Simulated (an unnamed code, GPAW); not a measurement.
# Dielectric function and optical constants of ZnH2S2 (model structure), part 2 of 3

Wanted: where ZnH2S2 (model structure) starts to absorb, how strongly, and its refractive index. The structure is a model built here, which may or may not match a known phase. It was built so: All Mg replaced by Zn and O replaced by S in the C2/m structure of MgH2O2. The cell is first relaxed with the unnamed code.

GPAW 26.7.0; DFT, revPBE, plane-wave PAW (GPAW data sets), scalar-relativistic, RPA, optical limit.

So far: Starting point; Relaxation.

## (3) Ground state

First the ground state: is it a metal or has it a gap?

This step: DFT, revPBE, plane-wave PAW (GPAW data sets), scalar-relativistic, ground state (GPAW 26.7.0).

Input file gs.py:

```python
from ase import Atoms
from ase.dft.bandgap import bandgap
from gpaw import GPAW, PW, FermiDirac

atoms = Atoms(['Zn', 'S', 'S', 'H', 'H'],
              cell=[[3.538065321500, -1.918632008500, -0.047743479500],
                    [3.538065321500, 1.918632008500, -0.047743479500],
                    [-0.083692345900, 0.000000000000, 7.817159422700]],
              scaled_positions=[[0.000000000000, 0.000000000000, 1.000000000000],
                                [0.665139712500, 0.665139712500, 0.154475001200],
                                [0.334860287500, 0.334860287500, 0.845524998800],
                                [0.646993678800, 0.646993678800, 0.326571425200],
                                [0.353006321200, 0.353006321200, 0.673428574800]],
              pbc=[True, True, True])
atoms.calc = GPAW(mode=PW(500), xc='revPBE', kpts={'size': (7, 7, 3), 'gamma': True},
                  occupations=FermiDirac(0.05), maxiter=150, txt='gs.txt')
print('energy (eV)', atoms.get_potential_energy())
print('Fermi level (eV)', atoms.calc.get_fermi_level())
print('valence electrons', atoms.calc.get_number_of_electrons())
print('gap (eV)', bandgap(atoms.calc, output=None)[0])
print('direct gap (eV)', bandgap(atoms.calc, direct=True, output=None)[0])
atoms.calc.write('gs.gpw')
```

Launch:

```bash
OMP_NUM_THREADS=1 python gs.py
```

Numbers of over 12 decimals in the logs are rounded to 6 here.

Output:

```text
__  _  _
 | _ |_)|_||  |
 |__||  | ||/\| - 26.7.0

Versions:
  Python: 3.12.14
  ASE:    3.29.0
  Numpy:  2.5.5
  Scipy:  1.18.1
  Libxc:  7.0.0

Input parameters:
  mode=PW(ecut=500.0),
  kpts=MonkhorstPack(size=(7, 7, 3), gamma=True),
  maxiter=150,
  occupations=Occupations(name='fermi-dirac', width=0.05, fixmagmom=False),
  xc=XC(name='revPBE')

Diagonalizing LCAO Hamiltonian
Converting LCAO to pw mode

       Zn

             S

             H

                   H

                   S

Atoms  # Å, Bohr magnetons
|   | symbol |         x |         y |        z |    initial magnetic moments |
| 0 |     Zn | -0.083692 |  0.000000 | 7.817159 | ( 0.0000,  0.0000,  0.0000) |
| 1 |      S |  4.693687 |  0.000000 | 1.144044 | ( 0.0000,  0.0000,  0.0000) |
| 2 |      S |  2.298751 | -0.000000 | 6.577629 | ( 0.0000,  0.0000,  0.0000) |
| 3 |      H |  4.550880 | -0.000000 | 2.491081 | ( 0.0000,  0.0000,  0.0000) |
| 4 |      H |  2.441558 |  0.000000 | 5.230591 | ( 0.0000,  0.0000,  0.0000) |

Unit cell  # Å
| periodic |         x |         y |         z |  lengths |    angles |
|      yes |  3.538065 | -1.918632 | -0.047743 | 4.025088 | 91.218834 |
|      yes |  3.538065 |  1.918632 | -0.047743 | 4.025088 | 91.218834 |
|      yes | -0.083692 |  0.000000 |  7.817159 | 7.817607 | 56.936060 |

Number of symmetries: 4
Symmetry operations  # r_c * U_cc + t_c -> r_c
|   | kind |            matrix            |
| 0 |  E   |  1, 0, 0,  0, 1, 0,  0, 0, 1 |
| 1 |  σ   |  0, 1, 0,  1, 0, 0,  0, 0, 1 |
| 2 |  C2  |  0,-1, 0, -1, 0, 0,  0, 0,-1 |
| 3 |  i   | -1, 0, 0,  0,-1, 0,  0, 0,-1 |

BZ-sampling:
  Number of BZ points: 147
  Number of IBZ points: 44

  Monkhorst-Pack size: [7, 7, 3]
  Monkhorst-Pack shift: [0, 0, 0]

K-points  # in reciprocal-cell coordinates
|     |                                coordinates |     weight |
|   0 | (  0.00000000,   0.00000000,   0.00000000) | 0.00680272 |
|   1 | (  0.00000000,   0.00000000,   0.33333333) | 0.01360544 |
|   2 | (  0.14285714,  -0.14285714,   0.00000000) | 0.01360544 |
|   3 | (  0.14285714,  -0.14285714,   0.33333333) | 0.02721088 |
|   4 | (  0.14285714,   0.00000000,  -0.33333333) | 0.02721088 |
|   5 | (  0.14285714,   0.00000000,   0.00000000) | 0.02721088 |
|   6 | (  0.14285714,   0.00000000,   0.33333333) | 0.02721088 |
|   7 | (  0.14285714,   0.14285714,  -0.33333333) | 0.01360544 |
|   8 | (  0.14285714,   0.14285714,   0.00000000) | 0.01360544 |
|   9 | (  0.14285714,   0.14285714,   0.33333333) | 0.01360544 |
| ... |                                            |            |
|  43 | (  0.42857143,   0.42857143,   0.33333333) | 0.01360544 |

Plane wave coefficients: 2714
Cutoff: 500.0 eV

Spin-components: 1 (collinear spins)
Bands:           19
Projectors:      22
Spin-degeneracy: 2
Datatype:        complex128

Parallelization:
  kpt:    1
  domain: 1
  band:   1

Density:
  Valence electrons: 26.0
  Components: 1
  Grid points: [21 21 42]
  Charge: 0.0  # |e|

Potential:
  Grid points: [21 21 42]

species:
  Zn:
    name:    Zinc
    id:
    Z:       30.0
    valence: 12
    core:    18
    charge:  0.0  # [|e|]
    compensation charges:
      type: gauss
      rc: 0.37  # [Å]
      lmax: 2
    cutoffs:
      filter: 2.14  # [Å]
      core: 2.28  # [Å]
    projectors
    | kind |    occ | energy [eV] | rcut [Å] |
    |   4s |  2.000 |      -5.896 |    1.286 |
    |   4p |  0.000 |      -1.089 |    1.270 |
    |   3d | 10.000 |     -10.079 |    1.180 |
    |    s |        |      21.315 |    1.286 |
    |    p |        |      26.122 |    1.270 |
    |    d |        |      17.133 |    1.180 |

    Using partial waves for Zn as LCAO basis

  S:
    name:    Sulfur
    id:
    Z:       16.0
    valence: 6
    core:    10
    charge:  0.0  # [|e|]
    compensation charges:
      type: gauss
      rc: 0.24  # [Å]
      lmax: 2
    cutoffs:
      filter: 1.77  # [Å]
      core: 1.66  # [Å]
    projectors
    | kind |    occ | energy [eV] | rcut [Å] |
    |   3s |  2.000 |     -17.230 |    0.974 |
    |   3p |  4.000 |      -6.978 |    0.979 |
    |    s |        |       9.981 |    0.974 |
    |    p |        |      20.234 |    0.979 |
    |    d |        |       0.000 |    0.900 |

    Using partial waves for S as LCAO basis

  H:
    name:    Hydrogen
    id:
    Z:       1.0
    valence: 1
    core:    0
    charge:  0.0  # [|e|]
    compensation charges:
      type: gauss
      rc: 0.15  # [Å]
      lmax: 2
    cutoffs:
      filter: 0.85  # [Å]
      core: 0.53  # [Å]
    projectors
    | kind |    occ | energy [eV] | rcut [Å] |
    |   1s |  1.000 |      -6.547 |    0.476 |
    |    s |        |      20.664 |    0.476 |
    |    p |        |       0.000 |    0.476 |

    Using partial waves for H as LCAO basis

Reference energy: -70611.577839  # eV

eigensolver:
  PPCG
  Converge bands: occupied
  niter=2

density mixing:
  MSR1-Mixer
  Pratt-step length: 0.05
  Maximum mixing coefficient: 0.75
  Old densities: 10
  SVD Regularization: 0.005
  Good broyden scale: 1.0
  Trust region scale: 1.0
  Backstep threshold: 4.0
  History deletion threshold: 6.0
  Fourier metric: weight=20.0, sigma=0.015

occupation numbers:
  Fermi-Dirac:
    width: 0.0500  # eV

poisson solver:
  ecut: 4000.0  # eV

xc functional:
  name: revPBE with 2 nearest neighbor stencil

convergence criteria:
- Maximum [total energy] change in last 3 cyles: 0.0005 eV / valence electron
- Maximum integral of absolute [dens]ity change: 0.0001 electrons / valence electron
- Maximum integral of absolute [eigenst]ate change: 4e-08 eV^2 / valence electron
maximum number of iterations: 150

SCF iterations
|iter     |      energy | eigst |  dens |
|iter:   1||  -17.199031 | +0.45 |       |
|iter:   2||  -17.102100 | -1.04 | -1.02 |
|iter:   3||  -16.498885 | -0.43 | -1.06 |
|iter:   4||  -16.459388 | -1.76 | -1.58 |
|iter:   5||  -16.443317 | -2.79 | -1.89 |
|iter:   6||  -16.444209 | -3.70 | -2.30 |
|iter:   7||  -16.444289c| -4.32 | -2.91 |
|iter:   8||  -16.444313c| -5.10 | -3.25 |
|iter:   9||  -16.444316c| -5.42 | -3.85 |
|iter:  10||  -16.444316c| -6.16 | -4.50c|
|iter:  11||  -16.444316c| -7.67c| -5.19c|

Converged in 11 steps
Energy contributions relative to reference atoms: (reference = -70611.577839)

Energy contributions:
  Kinetic:          23.357225
  Coulomb:         -23.229135
  Zero:              0.097864
  External:          0.000000
  Xc:              -16.670269
  Entropy:          -0.000000
  Spinorbit:         0.000000
  ----------------------------
  Free energy:     -16.444316
  Extrapolated:    -16.444316

dipole moment: (-13.293720, 0.000000, 14.691497)  # |e|*Ang

Fermi level: 1.654
Eigenvalues  # (at kpt = [0.000, 0.000, 0.000])
| band index |      eig [eV] | occ [0-2] |
|          0 |       -12.718 |     2.000 |
|        ... |               |           |
|          5 |        -5.152 |     2.000 |
|          6 |        -5.146 |     2.000 |
|          7 |        -4.846 |     2.000 |
|          8 |        -3.449 |     2.000 |
|          9 |        -0.128 |     2.000 |
|         10 |        -0.074 |     2.000 |
|         11 |        -0.056 |     2.000 |
|         12 |         0.226 |     2.000 |
|         13 |         2.714 |     0.000 |
|         14 |         4.225 |     0.000 |
|         15 |         5.136 |     0.000 |
|         16 |         6.736 |     0.000 |
|         17 |         7.638 |     0.000 |
|         18 |         7.939 |     0.000 |

Gap: 2.146 eV
Transition (v -> c):
  (s=0, k=42, n=12, [0.43, 0.43, 0.00]) -> (s=0, k=0, n=13, [0.00, 0.00, 0.00])
Direct/indirect transitions are different
Direct gap: 2.489 eV
Transition at: (s=0, k=0, n=12, [0.00, 0.00, 0.00])

--- standard output ---
energy (eV) -16.444316
Fermi level (eV) 1.654164
valence electrons 26.0
gap (eV) 2.145931
direct gap (eV) 2.488702
```

Hardware: 1 thread of Intel Xeon Platinum 8259CL at 2.50GHz (Skylake/Cascade Lake), shared host.

Numbers from this step:

| Quantity | Value |
| --- | --- |
| energy | -16.44 eV |
| Fermi energy | 1.654 eV |
| gap on the k-mesh | 2.146 eV |
| direct gap on the mesh | 2.489 eV |
| electrons | 26 |

There is a gap, 2.15 eV on this mesh (points off the mesh can give less), so no carriers' term is needed.

## (4) Bands for the response

At the fixed density, many empty bands are solved on the mesh of the response, since the spectrum sums over them.

This step: DFT, revPBE, plane-wave PAW (GPAW data sets), scalar-relativistic, bands at fixed density (GPAW 26.7.0).

Input file nscf.py:

```python
from ase.dft.bandgap import bandgap
from gpaw import GPAW, FermiDirac

calc = GPAW('gs.gpw').fixed_density(kpts={'size': (8, 8, 4), 'gamma': True}, nbands=55, convergence={'bands': 49},
                                    occupations=FermiDirac(0.001), txt='nscf.txt')
print('gap (eV)', bandgap(calc, output=None)[0])
print('direct gap (eV)', bandgap(calc, direct=True, output=None)[0])
print('top band over the Fermi level (eV)', min(calc.get_eigenvalues(kpt=k)[48] for k in range(len(calc.get_ibz_k_points()))) - calc.get_fermi_level())
calc.write('full.gpw', mode='all')
```

Launch:

```bash
OMP_NUM_THREADS=1 python nscf.py
```

Output:

```text
Diagonalizing LCAO Hamiltonian
Converting LCAO to pw mode
convergence criteria:
- Maximum integral of absolute [eigenst]ate change: 4e-08 eV^2 / valence electron
maximum number of iterations: 150

SCF iterations
|iter     |      energy | eigst |  dens |
|iter:   1||             | +3.93 |       |
|iter:   2||             | +2.62 |       |
|iter:   3||             | +2.04 |       |
|iter:   4||             | +1.19 |       |
|iter:   5||             | +0.71 |       |
|iter:   6||             | -0.26 |       |
|iter:   7||             | -0.87 |       |
|iter:   8||             | -1.84 |       |
|iter:   9||             | -2.53 |       |
|iter:  10||             | -3.46 |       |
|iter:  11||             | -4.20 |       |
|iter:  12||             | -5.06 |       |
|iter:  13||             | -5.83 |       |
|iter:  14||             | -6.75 |       |
|iter:  15||             | -7.37 |       |
|iter:  16||             | -7.77c|       |
SCF steps: 16
  __  _  _
 | _ |_)|_||  |
 |__||  | ||/\| - 26.7.0

Versions:
  Python: 3.12.14
  ASE:    3.29.0
  Numpy:  2.5.5
  Scipy:  1.18.1
  Libxc:  7.0.0

Input parameters:
  mode=PW(ecut=500.0),
  convergence={'bands': 49},
  gpts=array([21, 21, 42]),
  kpts=MonkhorstPack(size=(8, 8, 4), gamma=True),
  maxiter=150,
  nbands=55,
  occupations=Occupations(name='fermi-dirac', width=0.001, fixmagmom=False),
  parallel={},
  xc=XC(name='revPBE')

--- standard output ---
gap (eV) 2.145727
direct gap (eV) 2.488702
top band over the Fermi level (eV) 23.451528
```

## (5) Dielectric function, RPA

Local fields let the induced charge screen the field inside the cell, which as a rule lowers ε, most along directions where the density is uneven.

This step: DFT, revPBE, plane-wave PAW (GPAW data sets), scalar-relativistic, RPA, optical limit (GPAW 26.7.0).

Input file df.py:

```python
from gpaw.response.df import DielectricFunction

df = DielectricFunction('full.gpw', frequencies={'type': 'nonlinear', 'domega0': 0.03, 'omega2': 8},
                        ecut=30,
                        eta=0.05,
                        nbands=49,
                        txt='df.txt')
for direction in ['x', 'y', 'z']:
    df.get_dielectric_function(xc='RPA', direction=direction, filename=f'df_{direction}.csv')
```

Launch:

```bash
OMP_NUM_THREADS=1 python df.py
```

Output:

```text
Using integrator: PointIntegrator
NonLinearFrequencyDescriptor(from 0.000 to 40.239 eV, 436 points)
Nonperiodic BCs:  [False False False]
Using integrator: PointIntegrator
NonLinearFrequencyDescriptor(from 0.000 to 40.239 eV, 436 points)
Nonperiodic BCs:  [False False False]

Calculating chi0 body with:
    Ground state adapter containing:
    Number of spins: 1
    Number of kpoints: 256
    Number of irreducible kpoints: 78
    Number of completely occupied states: 13
    Number of partially occupied states: 13

    Linear response parametrization:
    q_c: [0.0, 0.0, 0.0]
    Number of frequency points: 436
    Planewave cutoff: 30.0
    Number of bands: 49
    Number of planewaves: 37
    Broadening (eta): 0.05

Integrating chi0 body.

Symmetries of q_c:
    Direct symmetries (Uq -> q): 4
    Indirect symmetries (TUq -> q): 0
In total 4 allowed symmetries.

78 groups of equivalent kpoints. 69.53125% reduction.

Integral kind: spectral function

Calculating chi0 optical extensions with:
    Ground state adapter containing:
    Number of spins: 1
    Number of kpoints: 256
    Number of irreducible kpoints: 78
    Number of completely occupied states: 13
    Number of partially occupied states: 13

    Linear response parametrization:
    Number of frequency points: 436
    Planewave cutoff: 30.0
    Number of bands: 49
    Number of planewaves: 37
    Broadening (eta): 0.05
Integrating chi0 head and wings.

Symmetries of q_c:
    Direct symmetries (Uq -> q): 4
    Indirect symmetries (TUq -> q): 0
In total 4 allowed symmetries.

78 groups of equivalent kpoints. 69.53125% reduction.

Integral kind: spectral function wings
```

Numbers from this step:

* electronic dielectric constant ε∞, mean over x, y and z (by symmetry where fewer were run): 3.269
* centre of weight of the strongest loss peak in the window: 15.78 eV

Some rows of df_x.csv (energy; Re and Im without local fields; Re and Im with them):

```text
0.000000, 4.088094, 0.000000, 3.698280, 0.000000
0.555532, 4.119874, 0.005820, 3.727572, 0.005371
1.143969, 4.230800, 0.013471, 3.830356, 0.012536
1.768324, 4.474009, 0.027154, 4.058799, 0.025752
2.431988, 5.075568, 0.081588, 4.642555, 0.080922
3.138794, 5.049953, 1.573551, 4.578328, 1.660960
3.893091, 5.677597, 1.433363, 4.851927, 1.638943
4.699832, 5.069246, 3.020743, 3.730178, 2.959244
5.564682, 0.261934, 5.379334, 0.195721, 4.999805
6.494155, 3.742392, 3.901549, 2.228333, 2.542477
7.495775, -1.136441, 3.637271, -0.525217, 3.423303
8.578281, 0.558750, 2.096518, 0.598782, 1.636960
9.751884, 0.412320, 2.410997, 0.603801, 1.639280
11.028587, -0.496521, 1.489753, -0.144836, 1.457979
12.422601, 0.045170, 1.537462, 0.465386, 1.132840
13.950874, -0.317131, 0.930330, 0.127627, 0.963924
15.633783, 0.048968, 0.553213, 0.301399, 0.554883
17.496047, 0.203070, 0.437941, 0.539906, 0.510968
19.567954, 0.374663, 0.255830, 0.560027, 0.349256
21.887015, 0.491632, 0.159821, 0.632741, 0.284471
```

The Im ε has structure finer than the step of the table below, so its rows give means over 1 eV, whole bins alone (the curve runs from 0 to 23.4 eV). Peaks (eV: height): E ∥ x 3.3: 2.15, 4.4: 4.24, 5.3: 9.15, 7.4: 4.72; E ∥ y 3.1: 2.25, 4.0: 3.61, 4.4: 4.52, 5.1: 9.14, 6.0: 3.95, 6.5: 4.97, 7.3: 3.88; E ∥ z 5.5: 0.822, 6.6: 1.47, 7.4: 1.70, 8.4: 2.36, 10.6: 2.36, 12.0: 2.99, 12.9: 2.79.

Sum at mesh points, not converged in k; values under the direct gap are tails of Lorentzian lines. The Im ε by photon energy; means over each step:

```tsv
photon energy (eV)	E ∥ x	E ∥ y	E ∥ z
1	0.0109	0.0113	0.00170
2	0.0415	0.0435	0.00399
3	1.03	0.924	0.0131
4	2.33	2.71	0.116
5	4.78	4.96	0.416
6	3.15	3.31	0.640
7	3.51	3.22	1.25
8	2.36	2.44	1.69
9	1.99	2.18	1.96
10	1.65	1.86	1.78
11	1.45	1.39	2.11
12	1.04	0.999	2.48
13	1.13	1.09	2.50
14	0.964	0.997	1.87
15	0.596	0.619	1.48
16	0.489	0.462	0.951
17	0.502	0.465	0.630
18	0.464	0.457	0.556
19	0.403	0.400	0.551
20	0.371	0.356	0.452
21	0.328	0.309	0.396
22	0.289	0.282	0.322
```

(Part 2 of 3 ends here.)

[Machine, clock and banner lines and Python warnings are left out of the logs.]

[Logs are printed without paths, hosts, clocks, repeated set-up lines and the standing remarks that a program may print on its own settings, such as how far it seeks lower states.]

[Hosts, paths, dates, database ids (printed as entryN), source tags and the programs' standing remarks are cut or masked in the printed files.]
